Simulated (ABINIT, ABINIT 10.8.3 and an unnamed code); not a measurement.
## Do two plane-wave codes agree on YVO4 (I4_1/amd)?

Aim: repeat a many-body step on YVO4 (I4_1/amd) in a second program.

Program: ABINIT 10.8.3 and the unnamed code. Level of theory: LDA and many-body steps on it, plane waves. Results are calculated unless marked as measured.

## (1) Starting point

Symmetry: I4_1/amd, No. 141, tetragonal system. The conventional cell has a = 7.118 Å, b = 7.118 Å, c = 6.289 Å, α = 90.00°, β = 90.00°, γ = 90.00°. Nearest to Y lie 8 O at 2.30 to 2.43 Å. V has 4 O at 1.71 Å nearest. Nearest to O lie 1 V at 1.71 Å and 2 Y at 2.30 to 2.43 Å. Farther neighbours and most contacts between anions are not listed.

The cell and positions come from the Crystallography Open Database and are kept as given unless a step says otherwise.

## (2) Empty states on the mesh, 4×4×4 mesh, 283 bands

This step: ABINIT 10.8.3; DFT, LDA, plane waves, norm-conserving pseudopotentials.

The sums over transitions need many empty states on a uniform mesh; this step solves for them.

The input, run.abi:

```
acell 3*1.0 Angstrom
rprim 
  -3.559150000000 3.559150000000 3.144650000000
  3.559150000000 -3.559150000000 3.144650000000
  3.559150000000 3.559150000000 -3.144650000000
ntypat 3
znucl 39 23 8
natom 12
typat 1 1 2 2 3 3 3 3 3 3 3 3
xred 
  0.750000000000 0.250000000000 0.500000000000
  0.000000000000 0.000000000000 0.000000000000
  0.500000000000 0.500000000000 0.000000000000
  0.250000000000 0.750000000000 0.500000000000
  0.510000000000 0.325800000000 0.184200000000
  0.075800000000 0.391600000000 0.315800000000
  0.141600000000 0.325800000000 0.815800000000
  0.075800000000 0.760000000000 0.684200000000
  0.240000000000 0.924200000000 0.315800000000
  0.674200000000 0.490000000000 0.815800000000
  0.608400000000 0.924200000000 0.684200000000
  0.674200000000 0.858400000000 0.184200000000
pp_dirpath "pseudos"
pseudos "Y.upf, V.upf, O.upf"
ecut 38
ngkpt 4 4 4
nshiftk 1
shiftk 0 0 0
kptopt 1
chksymbreak 0
iscf -2
irdden 1
istwfk *1
nband 283
nbdbuf 24
tolwfr 1e-09
nstep 60
prtvol 0
indata_prefix "in"
outdata_prefix "out"
tmpdata_prefix "tmp"
```

On the command line:

```sh
> OMP_NUM_THREADS=1 mpirun -n 8 abinit run.abi > log
```

Numbers of over 12 decimals in the logs are rounded to 6 here.

The log of the run:

```text
.Version 10.8.3 of ABINIT. v10.8.2 released Aug 2026.

 Symmetries : space group I4_1/a m d (#141); Bravais tI (body-center tetrag.)
[... echo of the input left out ...]
== DATASET  1 ==================================================================
-   mpi_nproc: 8, omp_nthreads: 1 (-1 if OMP is not activated)
-    --> not optimal distribution: autoparal keyword recommended in input file <--

--- !DatasetInfo
iteration_state: {dtset: 1, }
dimensions: {natom: 12, nkpt: 13, mband: 283, nsppol: 1, nspinor: 1, nspden: 1, mpw: 12062, }
[...]
2.46573    2.46864    2.46864    2.48853    2.50728    2.50860    2.51265    2.52450
   2.52450    2.53006    2.53006    2.53930    2.56055    2.56669    2.56679    2.58631
   2.58702    2.61065    2.61717
 prteigrs : prtvol=0 or 1, do not print more k-points.

== END DATASET(S) ==============================================================
================================================================================

 -outvars: echo values of variables after computation  --------
            nband         283
             nkpt          13
          spgroup         141
 [... the other variables as echoed above ...]

 Calculation completed.
```

It took 6 min on 8 MPI ranks of Arm Neoverse V2, shared host; peak memory 1.4 GiB.

This step gave:

```yaml
gap: 2.875 eV
k_of_the_valence_top: 0, 0, 0
k_of_the_conduction_bottom: 0, 0, 0
least_direct_gap: 2.875 eV
k_points_computed: 13
lowest_point_of_the_top_converged_band_above_the_valence_top: 62.4817 eV
```

On this mesh the gap is 2.875 eV.

The density comes from a self-consistent run that is not shown.

## (3) Screening, 4×4×4 mesh, 134 bands, screening to 98 eV

The RPA dielectric matrix is built and inverted for each q.

This step: RPA screening on LDA, plane waves, norm-conserving pseudopotentials.

run.abi: that of step 2 with these lines changed.

```diff
@@ -30,10 +30,11 @@
 chksymbreak 0
-iscf -2
-irdden 1
 istwfk *1
-nband 283
-nbdbuf 24
-tolwfr 1e-09
-nstep 60
-prtvol 0
+occopt 1
+irdwfk 1
+optdriver 3
+nband 134
+ecuteps 3.6
+inclvkb 2
+awtr 1
+symchi 1
 indata_prefix "in"
```

The log of the run:

```text
.Version 10.8.3 of ABINIT. v10.8.2 released Aug 2026.

 Symmetries : space group I4_1/a m d (#141); Bravais tI (body-center tetrag.)
[... echo of the input left out ...]
== DATASET  1 ==================================================================
-   mpi_nproc: 8, omp_nthreads: 1 (-1 if OMP is not activated)

--- !DatasetInfo
iteration_state: {dtset: 1, }
dimensions: {natom: 12, nkpt: 13, mband: 134, nsppol: 1, nspinor: 1, nspden: 1, mpw: 12062, }
cutoff_energies: {ecut:  38.0, pawecutdg:  -1.0, }
electrons: {nelect:   9.60000000E+01, charge:   0.00000000E+00, occopt:   1.00000000E+00, tsmear:   1.00000000E-02, }

 SCREENING: Calculation of the susceptibility and dielectric matrices

 Based on a program developped by R.W. Godby, V. Olevano, G. Onida, and L. Reining.
 Incorporated in ABINIT by V. Olevano, G.-M. Rignanese, and M. Torrent.
.Using double precision arithmetic ; gwpc =  8

[... cell and pseudopotentials left out ...]
--------------------------------------------------------------------------------

 ==== K-mesh for the wavefunctions ====
 Number of points in the irreducible wedge :    13
[... list of points left out ...]
 Together with 16 symmetry operations and time-reversal symmetry
 yields    64 points in the full Brillouin Zone.

 ==== Q-mesh for the screening function ====
 Number of points in the irreducible wedge :    13
[... list of points left out ...]
 Together with 16 symmetry operations and time-reversal symmetry
 yields    64 points in the full Brillouin Zone.

 setmesh: FFT mesh size selected  =    36x   36x   36
          total number of points  =        46656

 vcoul_init : cutoff-mode = AUXILIARY_FUNCTION
 q-points for optical limit:   1
     1)      0.000010    0.000020    0.000030

- screening: taking advantage of time-reversal symmetry
- Maximum band index for partially occupied states nbvw = 48
- Remaining bands to be divided among processors   nbcw = 86
- Number of bands treated by each node ~10

 Number of electrons calculated from density =   96.0000; Expected =   96.0000
 average of density, n =  0.089279
 r_s =    1.3880
 omega_plasma =   28.8224 [eV]

 calculating chi0 at frequencies [eV] :
  1    0.000000E+00    0.000000E+00
  2    0.000000E+00    2.882242E+01

--------------------------------------------------------------------------------
  q-point number  1        q = ( 0.000000, 0.000000, 0.000000) [r.l.u.]
--------------------------------------------------------------------------------
[... chi0 elements left out ...]
 For q-point:  0.000010 0.000020 0.000030
  dielectric constant =   4.0304
  dielectric constant without local fields =   4.9138

  Average fulfillment of the sum rule on Im[epsilon] for q-point    1 :     40.12  [%]
[... wings left out ...]
  q-point number  2        q = ( 0.250000, 0.000000, 0.000000) [r.l.u.]
--------------------------------------------------------------------------------
[... chi0 elements left out ...]
  Average fulfillment of the sum rule on Im[epsilon] for q-point    2 :     51.24  [%]

 [... 11 further q-points ...]
```

Run time: 5.1 min. Hardware: 8 MPI ranks; peak memory 7.1 GiB.

This step gave:

- ε∞ with local fields, on this mesh, along the program's q direction: 4.030
- the same without local fields: 4.914
- plasma frequency: 28.82 eV
- plane waves in the screening matrix: 349

Local fields lower ε∞ by 18 %.

## (4) ABINIT, norm-conserving, Godby-Needs plasmon pole

The self-energy is evaluated for the states that the input lists, and the levels follow from it, in one-shot runs by the linearised quasiparticle equation.

This step: G0W0 on LDA, plane waves, norm-conserving pseudopotentials.

run.abi: that of step 3 with these lines changed.

```diff
@@ -33,8 +33,15 @@
 irdwfk 1
-optdriver 3
+optdriver 4
 nband 134
+gwcalctyp 0
+ecutsigx 38
+symsigma 1
+nkptgw 1
+kptgw 
+  0.0000000000 0.0000000000 0.0000000000
+bdgw 
+  46 50
 ecuteps 3.6
-inclvkb 2
-awtr 1
-symchi 1
+irdscr 1
+ppmodel 1
 indata_prefix "in"
```

The log of the run:

```text
.Version 10.8.3 of ABINIT. v10.8.2 released Aug 2026.

 Symmetries : space group I4_1/a m d (#141); Bravais tI (body-center tetrag.)
[... echo of the input left out ...]
== DATASET  1 ==================================================================
-   mpi_nproc: 8, omp_nthreads: 1 (-1 if OMP is not activated)

--- !DatasetInfo
iteration_state: {dtset: 1, }
dimensions: {natom: 12, nkpt: 13, mband: 134, nsppol: 1, nspinor: 1, nspden: 1, mpw: 12062, }
cutoff_energies: {ecut:  38.0, pawecutdg:  -1.0, }
electrons: {nelect:   9.60000000E+01, charge:   0.00000000E+00, occopt:   1.00000000E+00, tsmear:   1.00000000E-02, }

 SIGMA: Calculation of the GW corrections

 Based on a program developped by R.W. Godby, V. Olevano, G. Onida, and L. Reining.
 Incorporated in ABINIT by V. Olevano, G.-M. Rignanese, and M. Torrent.
.Using double precision arithmetic ; gwpc =  8

[... cell and pseudopotentials left out ...]
--------------------------------------------------------------------------------

 ==== K-mesh for the wavefunctions ====
 Number of points in the irreducible wedge :    13
[... list of points left out ...]
 Together with 16 symmetry operations and time-reversal symmetry
 yields    64 points in the full Brillouin Zone.

 ==== Q-mesh for screening function ====
 Number of points in the irreducible wedge :    13
[... list of points left out ...]
 Together with 16 symmetry operations and time-reversal symmetry
 yields    64 points in the full Brillouin Zone.

 vcoul_init : cutoff-mode = AUXILIARY_FUNCTION
 q-points for optical limit:   1
     1)      0.000010    0.000020    0.000030
 setmesh: FFT mesh size selected  =    60x   60x   60
          total number of points  =       216000

 Number of electrons calculated from density =   96.0000; Expected =   96.0000
 average of density, n =  0.089279
 r_s =    1.3880
 omega_plasma =   28.8224 [eV]

 === KS Band Gaps ===
  >>>> For spin  1
   Minimum direct gap =   2.8750 [eV], located at k-point      :   0.0000  0.0000  0.0000
   Fundamental gap    =   2.8750 [eV], Top of valence bands at :   0.0000  0.0000  0.0000
                                       Bottom of conduction at :   0.0000  0.0000  0.0000
 SIGMA fundamental parameters:
 PLASMON POLE MODEL  1
 number of plane-waves for SigmaX                12033
 number of plane-waves for SigmaC and W            349
 number of plane-waves for wavefunctions         12033
 number of bands                                   134
 number of independent spin polarizations            1
 number of spinorial components                      1
 number of k-points in IBZ                          13
 number of q-points in IBZ                          13
 number of symmetry operations                      16
 number of k-points in BZ                           64
 number of q-points in BZ                           64
 number of frequencies for dSigma/dE                 9
 frequency step for dSigma/dE [eV]                0.25
 number of omega for Sigma on real axis              0
 max omega for Sigma on real axis  [eV]           0.00
 zcut for avoiding poles [eV]                     0.10

 EPSILON^-1 parameters (SCR file):
 dimension of the eps^-1 matrix on file            349
 dimension of the eps^-1 matrix used               349
 number of plane-waves for wavefunctions         12033
 number of bands                                   134
 number of q-points in IBZ                          13
 number of frequencies                               2
 number of real frequencies                          1
 number of imag frequencies                          1

 matrix elements of self-energy operator (all in [eV])

 Perturbative Calculation

--- !SelfEnergy_ee
iteration_state: {dtset: 1, }
kpoint     : [   0.000,    0.000,    0.000, ]
spin       : 1
KS_gap     :    2.875
QP_gap     :    5.288
Delta_QP_KS:    2.413
data: !SigmaeeData |
     Band     E0 <VxcDFT>   SigX SigC(E0)      Z dSigC/dE  Sig(E)    E-E0       E
       46   2.703 -19.235 -24.331   4.862   0.774  -0.292 -19.416  -0.180   2.523
       47   2.703 -19.235 -24.331   4.862   0.774  -0.292 -19.416  -0.180   2.523
       48   3.108 -19.463 -24.612   4.913   0.770  -0.298 -19.646  -0.182   2.925
       49   5.983 -20.102 -13.084  -4.198   0.791  -0.264 -17.872   2.231   8.214
       50   6.715 -22.451 -14.739  -4.566   0.774  -0.292 -20.016   2.436   9.150

== END DATASET(S) ==============================================================
================================================================================

 -outvars: echo values of variables after computation  --------
           etotal      0.0000000000E+00
            nband         134
             nkpt          13
          spgroup         141
 [... the other variables as echoed above ...]

 Calculation completed.
```

Wall time 11 s (8 MPI ranks); peak memory 4.7 GiB.

Numbers from this step:

| Item | Value |
| --- | --- |
| G0W0 gap on the points computed | 5.289 eV |
| starting gap on the mesh | 2.875 eV |
| k of the valence top | 0, 0, 0 |
| k of the conduction bottom | 0, 0, 0 |
| Z at the valence top | 0.77 |
| Z at the conduction bottom | 0.791 |
| least direct G0W0 gap on the computed points | 5.289 eV |

The gap on the mesh goes from 2.87 eV to 5.29 eV, a correction of +2.41 eV.

## (5) Screening, 4×4×4 mesh, 134 bands, screening to 98 eV

This step: RPA screening on LDA, plane waves, norm-conserving pseudopotentials.

run.abi: that of step 4 with these lines changed.

```diff
@@ -33,15 +33,14 @@
 irdwfk 1
-optdriver 4
+optdriver 3
 nband 134
-gwcalctyp 0
-ecutsigx 38
-symsigma 1
-nkptgw 1
-kptgw 
-  0.0000000000 0.0000000000 0.0000000000
-bdgw 
-  46 50
 ecuteps 3.6
-irdscr 1
-ppmodel 1
+inclvkb 2
+awtr 1
+symchi 1
+gwcalctyp 2
+nfreqre 16
+freqremax 40 eV
+nfreqim 8
+spmeth 1
+nomegasf 120
 indata_prefix "in"
```

The log of the run:

```text
.Version 10.8.3 of ABINIT. v10.8.2 released Aug 2026.

 Symmetries : space group I4_1/a m d (#141); Bravais tI (body-center tetrag.)
[... echo of the input left out ...]
== DATASET  1 ==================================================================
-   mpi_nproc: 8, omp_nthreads: 1 (-1 if OMP is not activated)

--- !DatasetInfo
iteration_state: {dtset: 1, }
dimensions: {natom: 12, nkpt: 13, mband: 134, nsppol: 1, nspinor: 1, nspden: 1, mpw: 12062, }
cutoff_energies: {ecut:  38.0, pawecutdg:  -1.0, }
electrons: {nelect:   9.60000000E+01, charge:   0.00000000E+00, occopt:   1.00000000E+00, tsmear:   1.00000000E-02, }

 SCREENING: Calculation of the susceptibility and dielectric matrices

 Based on a program developped by R.W. Godby, V. Olevano, G. Onida, and L. Reining.
 Incorporated in ABINIT by V. Olevano, G.-M. Rignanese, and M. Torrent.
.Using double precision arithmetic ; gwpc =  8

[... cell and pseudopotentials left out ...]
--------------------------------------------------------------------------------

 ==== K-mesh for the wavefunctions ====
 Number of points in the irreducible wedge :    13
[... list of points left out ...]
 Together with 16 symmetry operations and time-reversal symmetry
 yields    64 points in the full Brillouin Zone.

 ==== Q-mesh for the screening function ====
 Number of points in the irreducible wedge :    13
[... list of points left out ...]
 Together with 16 symmetry operations and time-reversal symmetry
 yields    64 points in the full Brillouin Zone.

 setmesh: FFT mesh size selected  =    36x   36x   36
          total number of points  =        46656

 vcoul_init : cutoff-mode = AUXILIARY_FUNCTION
 q-points for optical limit:   1
     1)      0.000010    0.000020    0.000030

- screening: taking advantage of time-reversal symmetry
- Maximum band index for partially occupied states nbvw = 48
- Remaining bands to be divided among processors   nbcw = 86
- Number of bands treated by each node ~10

 Number of electrons calculated from density =   96.0000; Expected =   96.0000
 average of density, n =  0.089279
 r_s =    1.3880
 omega_plasma =   28.8224 [eV]

 calculating chi0 at frequencies [eV] :
  1    0.000000E+00    0.000000E+00
  2    2.666667E+00    0.000000E+00
  3    5.333333E+00    0.000000E+00
[...]
23    0.000000E+00    7.340569E+01
 24    0.000000E+00    1.033560E+02

--------------------------------------------------------------------------------
  q-point number  1        q = ( 0.000000, 0.000000, 0.000000) [r.l.u.]
--------------------------------------------------------------------------------
[... chi0 elements left out ...]
  [... further frequencies ...]

 No. of calculated frequencies >  15, stop printing
 For q-point:  0.000010 0.000020 0.000030
  dielectric constant =   4.0432
  dielectric constant without local fields =   4.9361

  Average fulfillment of the sum rule on Im[epsilon] for q-point    1 :     40.12  [%]
[... wings left out ...]
  q-point number  2        q = ( 0.250000, 0.000000, 0.000000) [r.l.u.]
--------------------------------------------------------------------------------
[... chi0 elements left out ...]
  [... further frequencies ...]

 No. of calculated frequencies >  15, stop printing
  Average fulfillment of the sum rule on Im[epsilon] for q-point    2 :     51.24  [%]

 [... 11 further q-points ...]
```

It took 7.4 min on 8 MPI ranks; peak memory 8.7 GiB; 60 min of CPU time.

Numbers from this step:

```yaml
eps_infinity_with_local_fields_on_this_mesh_along_the_program_s_q_direction: 4.043
the_same_without_local_fields: 4.936
plasma_frequency: 28.82 eV
plane_waves_in_the_screening_matrix: 349
```

(Continued in part 2 of 2.)

[Paths, hosts, dates, memory and timing lines, banners, echoed tables and standing remarks are left out of the program output.]

[Logs are printed without paths, hosts, clocks, repeated set-up lines and the standing remarks that a program may print on its own settings, such as how far it seeks lower states.]

[Runs of the session that timed out or met a known fault of the program may be left out.]

[Hosts, paths, dates, database ids (printed as entryN), source tags and the programs' standing remarks are cut or masked in the printed files.]

[G0W0 gaps are taken among the corrected bands and points alone; a level outside them can change the order at an edge.]

[Where the unnamed code stands beside ABINIT at settings called matched, ABINIT's density can come from a denser mesh and the files from another edition; pairs whose starting gaps differed by over 0.03 eV were left out, so agreement reads better than it is.]
